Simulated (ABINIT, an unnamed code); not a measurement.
# Quasiparticle gap of LiCl (P6_3mc) in ABINIT

Aim: the G0W0 gap of LiCl (P6_3mc) on LDA, step by step.

Calculated with ABINIT 10.8.3; LDA and many-body steps on it, plane waves.

### 1. Starting point

It takes space group P6_3mc (No. 186, hexagonal). Conventional cell: a = 3.925 Å, b = 3.925 Å, c = 6.357 Å, α = 90.00°, β = 90.00°, γ = 120.00°. Li has 4 Cl at 2.40 Å nearest. Nearest to Cl lie 4 Li at 2.40 Å. Farther neighbours and most contacts between anions are not listed.

The cell and positions are those that the Materials Project relaxed with its own functionals (PBE, PBE+U or r2SCAN), kept fixed. This is not the form that LiCl usually takes at ambient conditions.

### 2. Ground state

This step: ABINIT 10.8.3; DFT, LDA, plane waves, norm-conserving pseudopotentials.

The ground-state density comes first.

Contents of run.abi:

```
acell 3*1.0 Angstrom
rprim 
  3.924882208329 0.000000000018 0.000000000000
  -1.962441104180 3.399047699266 0.000000000000
  0.000000000000 0.000000000000 6.357161000000
ntypat 2
znucl 3 17
natom 4
typat 1 1 2 2
xred 
  0.666666666667 0.333333333333 0.876017000000
  0.333333333333 0.666666666667 0.376017000000
  0.666666666667 0.333333333333 0.498984000000
  0.333333333333 0.666666666667 0.998984000000
pp_dirpath "pseudos"
pseudos "Li.upf, Cl.upf"
ecut 33
ngkpt 6 6 4
nshiftk 1
shiftk 0 0 0
kptopt 1
chksymbreak 0
nband 16
occopt 1
tolvrs 1e-10
nstep 60
prtwf 0
optforces 0
optstress 0
indata_prefix "in"
outdata_prefix "out"
tmpdata_prefix "tmp"
```

On the command line:

```
OMP_NUM_THREADS=1 mpirun -n 4 abinit run.abi > log
```

Numbers of over 12 decimals in the logs are rounded to 6 here.

What it wrote:

```text
.Version 10.8.3 of ABINIT. v10.8.2 released Aug 2026.

 Symmetries : space group P6_3 m c (#186); Bravais hP (primitive hexag.)
================================================================================
 Values of the parameters that define the memory need of the present run
     intxc =       0    ionmov =       0      iscf =       7    lmnmax =       6
     lnmax =       6     mgfft =      64  mpssoang =       3    mqgrid =    3107
     natom =       4  nloc_mem =       1    nspden =       1   nspinor =       1
    nsppol =       1      nsym =      12    n1xccc =    2501    ntypat =       2
    occopt =       1   xclevel =       1
-    mband =          16        mffmem =           1         mkmem =           6
       mpw =        5208          nfft =      102400          nkpt =          21
================================================================================
  Rough estimation (10% accuracy) of disk space for files :
================================================================================

--------------------------------------------------------------------------------
------------- Echo of variables that govern the present computation ------------
--------------------------------------------------------------------------------
 -outvars: echo values of preprocessed input variables --------
            acell      1.8897261259E+00  1.8897261259E+00  1.8897261259E+00 Bohr

      chksymbreak           0
             ecut      3.30000000E+01 Hartree
-          fftalg         312

              ixc       -1012
              kpt      0.00000000E+00  0.00000000E+00  0.00000000E+00
                       1.66666667E-01  0.00000000E+00  0.00000000E+00
                       3.33333333E-01  0.00000000E+00  0.00000000E+00
                       5.00000000E-01  0.00000000E+00  0.00000000E+00
                       1.66666667E-01  1.66666667E-01  0.00000000E+00
                       3.33333333E-01  1.66666667E-01  0.00000000E+00
                       3.33333333E-01  3.33333333E-01  0.00000000E+00
                       0.00000000E+00  0.00000000E+00  2.50000000E-01
                       1.66666667E-01  0.00000000E+00  2.50000000E-01
   [... 10 further rows ...]
                       3.33333333E-01  1.66666667E-01  5.00000000E-01
                       3.33333333E-01  3.33333333E-01  5.00000000E-01
         kptrlatt        6    0    0      0    6    0      0    0    4
          kptrlen      4.45017147E+01
P           mkmem           6
            natom           4
            nband          16
            ngfft          40      40      64
             nkpt          21
            nstep          60
             nsym          12
           ntypat           2
              occ      2.000000  2.000000  2.000000  2.000000  2.000000  2.000000
                       2.000000  2.000000  2.000000  2.000000  0.000000  0.000000
                       0.000000  0.000000  0.000000  0.000000
        optforces           0
        optstress           0
            prtwf           0
            rprim      3.9248822083E+00  1.8000000000E-11  0.0000000000E+00
[...]
spgroup         186

           tolvrs      1.00000000E-10

             xred      6.6666666667E-01  3.3333333333E-01  8.7601700000E-01
[...]
znucl        3.00000   17.00000

================================================================================

 chkinp: Checking input parameters for consistency.

================================================================================
== DATASET  1 ==================================================================
-   mpi_nproc: 4, omp_nthreads: 1 (-1 if OMP is not activated)

--- !DatasetInfo
iteration_state: {dtset: 1, }
dimensions: {natom: 4, nkpt: 21, mband: 16, nsppol: 1, nspinor: 1, nspden: 1, mpw: 5208, }
cutoff_energies: {ecut:  33.0, pawecutdg:  -1.0, }
electrons: {nelect:   2.00000000E+01, charge:   0.00000000E+00, occopt:   1.00000000E+00, tsmear:   1.00000000E-02, }

 Real(R)+Recip(G) space primitive vectors, cartesian coordinates (Bohr,Bohr^-1):
 R(1)=  7.4169525  0.0000000  0.0000000  G(1)=  0.1348263  0.0778420  0.0000000
 R(2)= -3.7084762  6.4232692  0.0000000  G(2)=  0.0000000  0.1556840  0.0000000
 R(3)=  0.0000000  0.0000000 12.0132932  G(3)=  0.0000000  0.0000000  0.0832411
 Unit cell volume ucvol=  5.7232629E+02 bohr^3
 Angles (23,13,12)=  9.00000000E+01  9.00000000E+01  1.20000000E+02 degrees

 getcut: wavevector=  0.0000  0.0000  0.0000  ngfft=  40  40  64
         ecut(hartree)=     33.000   => boxcut(ratio)=   2.06014

--- Pseudopotential description ------------------------------------------------
- Li Generated using ONCVPSP code by D. R. Hamann
-  3.00000   3.00000  180309                  znucl, zion, pspdat
12 -1012 1 -1 1944                            pspcod,pspxc,lmax,lloc,mmax
     nproj     2     2     0
  pspatm : epsatm=    2.61415252
         --- l  ekb(1:nproj) -->
[...]
pspatm: atomic psp has been read  and splines computed

- Cl Generated using ONCVPSP code by D. R. Hamann
- 17.00000   7.00000  180309                  znucl, zion, pspdat
12 -1012 2 -1 1016                            pspcod,pspxc,lmax,lloc,mmax
     nproj     2     2     2
  pspatm : epsatm=    8.88507506
         --- l  ekb(1:nproj) -->
[...]
pspatm: atomic psp has been read  and splines computed

   4.59969103E+02                                ecore*ucvol(ha*bohr**3)
--------------------------------------------------------------------------------

_setup2: Arith. and geom. avg. npw (full set) are    5183.743    5183.733

================================================================================

--- !BeginCycle
iteration_state: {dtset: 1, }
solver: {iscf: 7, nstep: 60, nline: 4, wfoptalg: 0, }
tolerances: {tolvrs: 1.00E-10, }

     iter   Etot(hartree)      deltaE(h)  residm     vres2
 ETOT  1  -47.264621082503    -4.726E+01 5.657E-02 5.177E+01
 ETOT  2  -47.299054927920    -3.443E-02 2.914E-03 6.857E+00
 ETOT  3  -47.300690669520    -1.636E-03 3.769E-03 6.489E-02
 ETOT  4  -47.300698490304    -7.821E-06 1.438E-03 2.985E-03
 ETOT  5  -47.300698668403    -1.781E-07 3.349E-04 2.811E-04
 ETOT  6  -47.300698679549    -1.115E-08 7.955E-04 1.054E-05
 ETOT  7  -47.300698680317    -7.687E-10 1.348E-04 7.322E-07
 ETOT  8  -47.300698680391    -7.339E-11 2.483E-04 3.344E-08
 ETOT  9  -47.300698680394    -3.539E-12 1.370E-04 7.624E-10
 ETOT 10  -47.300698680395    -3.197E-13 1.486E-04 1.883E-11

 At SCF step   10       vres2   =  1.88E-11 < tolvrs=  1.00E-10 =>converged.

--- !ResultsGS
iteration_state: {dtset: 1, }
comment   : Summary of ground state results
lattice_vectors:
- [  7.4169525,   0.0000000,   0.0000000, ]
- [ -3.7084762,   6.4232692,   0.0000000, ]
- [  0.0000000,   0.0000000,  12.0132932, ]
lattice_lengths: [   7.41695,    7.41695,   12.01329, ]
lattice_angles: [ 90.000,  90.000, 120.000, ] # degrees, (23, 13, 12)
lattice_volume:   5.7232629E+02
convergence: {deltae: -3.197E-13, res2:  1.883E-11, residm:  1.486E-04, diffor:  0.000E+00, }
etotal    :  -4.73006987E+01
entropy   :   0.00000000E+00
fermie    :  -6.57742640E-02
cartesian_stress_tensor: null
pressure_GPa: null
xred      :
- [  6.6667E-01,   3.3333E-01,   8.7602E-01, Li]
- [  3.3333E-01,   6.6667E-01,   3.7602E-01, Li]
- [  6.6667E-01,   3.3333E-01,   4.9898E-01, Cl]
- [  3.3333E-01,   6.6667E-01,   9.9898E-01, Cl]
cartesian_forces: null
force_length_stats: {min: null, max: null, mean: null, }

 Integrated electronic density in atomic spheres:
 ------------------------------------------------
 Atom  Sphere_radius  Integrated_density
[...]
4        2.00000          5.07024753
================================================================================

 ----iterations are completed or convergence reached----

 Mean square residual over all n,k,spin=   15.124E-07; max=  14.856E-05
 reduced coordinates (array xred) for    4 atoms
       0.666666666667      0.333333333333      0.876017000000
       0.333333333333      0.666666666667      0.376017000000
       0.666666666667      0.333333333333      0.498984000000
       0.333333333333      0.666666666667      0.998984000000
 rms dE/dt=  0.0000E+00; max dE/dt=  0.0000E+00; dE/dt below (all hartree)
    1       0.000000000000      0.000000000000      0.000000000000
    2       0.000000000000      0.000000000000      0.000000000000
    3       0.000000000000      0.000000000000      0.000000000000
    4       0.000000000000      0.000000000000      0.000000000000

 cartesian coordinates (angstrom) at end:
    1      1.962441     1.133016     5.568981
    2     -1.033e-11     2.266032     2.390401
    3      1.962441     1.133016     3.172122
    4     -1.033e-11     2.266032     6.350702
 length scales=  1.889726125908  1.889726125908  1.889726125908 bohr
              =  1.000000000000  1.000000000000  1.000000000000 angstroms
 prteigrs : about to open file out_EIG
 Fermi (or HOMO) energy (hartree) =  -0.06577   Average Vxc (hartree)=  -0.29897
 Eigenvalues (hartree) for nkpt=  21  k points:
 kpt#   1, nband= 16, wtk=  0.00694, kpt=  0.0000  0.0000  0.0000 (reduced coord)
  -1.60525   -1.60517   -0.52930   -0.51867   -0.14075   -0.07797   -0.07797   -0.06645
  -0.06645   -0.06577    0.13700    0.22101    0.28893    0.28893    0.30149    0.31927
 prteigrs : prtvol=0 or 1, do not print more k-points.

--- !EnergyTerms
iteration_state     : {dtset: 1, }
comment             : Components of total free energy in Hartree
kinetic             :  2.13906625584693E+01
hartree             :  9.77838395597877E+00
xc                  : -1.21388101756285E+01
Ewald energy        : -2.86065641745288E+01
psp_core            :  8.03683331992631E-01
local_psp           : -3.40772882473531E+01
non_local_psp       : -4.45076592932493E+00
total_energy        : -4.73006986803946E+01
total_energy_eV     : -1.28711758149698E+03
band_energy         : -9.68220327729762E+00

== END DATASET(S) ==============================================================
================================================================================

 -outvars: echo values of variables after computation  --------
           etotal     -4.7300698680E+01
            nband          16
             nkpt          21
          spgroup         186
 [... the other variables as echoed above ...]

 Calculation completed.
```

Elapsed: 27 s, on 4 MPI ranks of Arm Neoverse N1, shared host; peak memory 0.34 GiB; 1.8 min of CPU time.

This step gave:

| Item | Value |
| --- | --- |
| total energy | -1287.1176 eV |
| gap | 5.518 eV |
| k of the valence top | 0, 0, 0 |
| k of the conduction bottom | 0, 0, 0 |
| least direct gap | 5.518 eV |

The gap is direct, at Γ.

(Part 1 of 3 ends here.)

[Paths, hosts, dates, memory and timing lines, banners, echoed tables and standing remarks are left out of the program output.]

[Logs are printed without paths, hosts, clocks, repeated set-up lines and the standing remarks that a program may print on its own settings, such as how far it seeks lower states.]

[Runs of the session that timed out or met a known fault of the program may be left out.]

[Hosts, paths, dates, database ids (printed as entryN), source tags and the programs' standing remarks are cut or masked in the printed files.]

[G0W0 gaps are taken among the corrected bands and points alone; a level outside them can change the order at an edge.]

[Where the unnamed code stands beside ABINIT at settings called matched, ABINIT's density can come from a denser mesh and the files from another edition; pairs whose starting gaps differed by over 0.03 eV were left out, so agreement reads better than it is.]
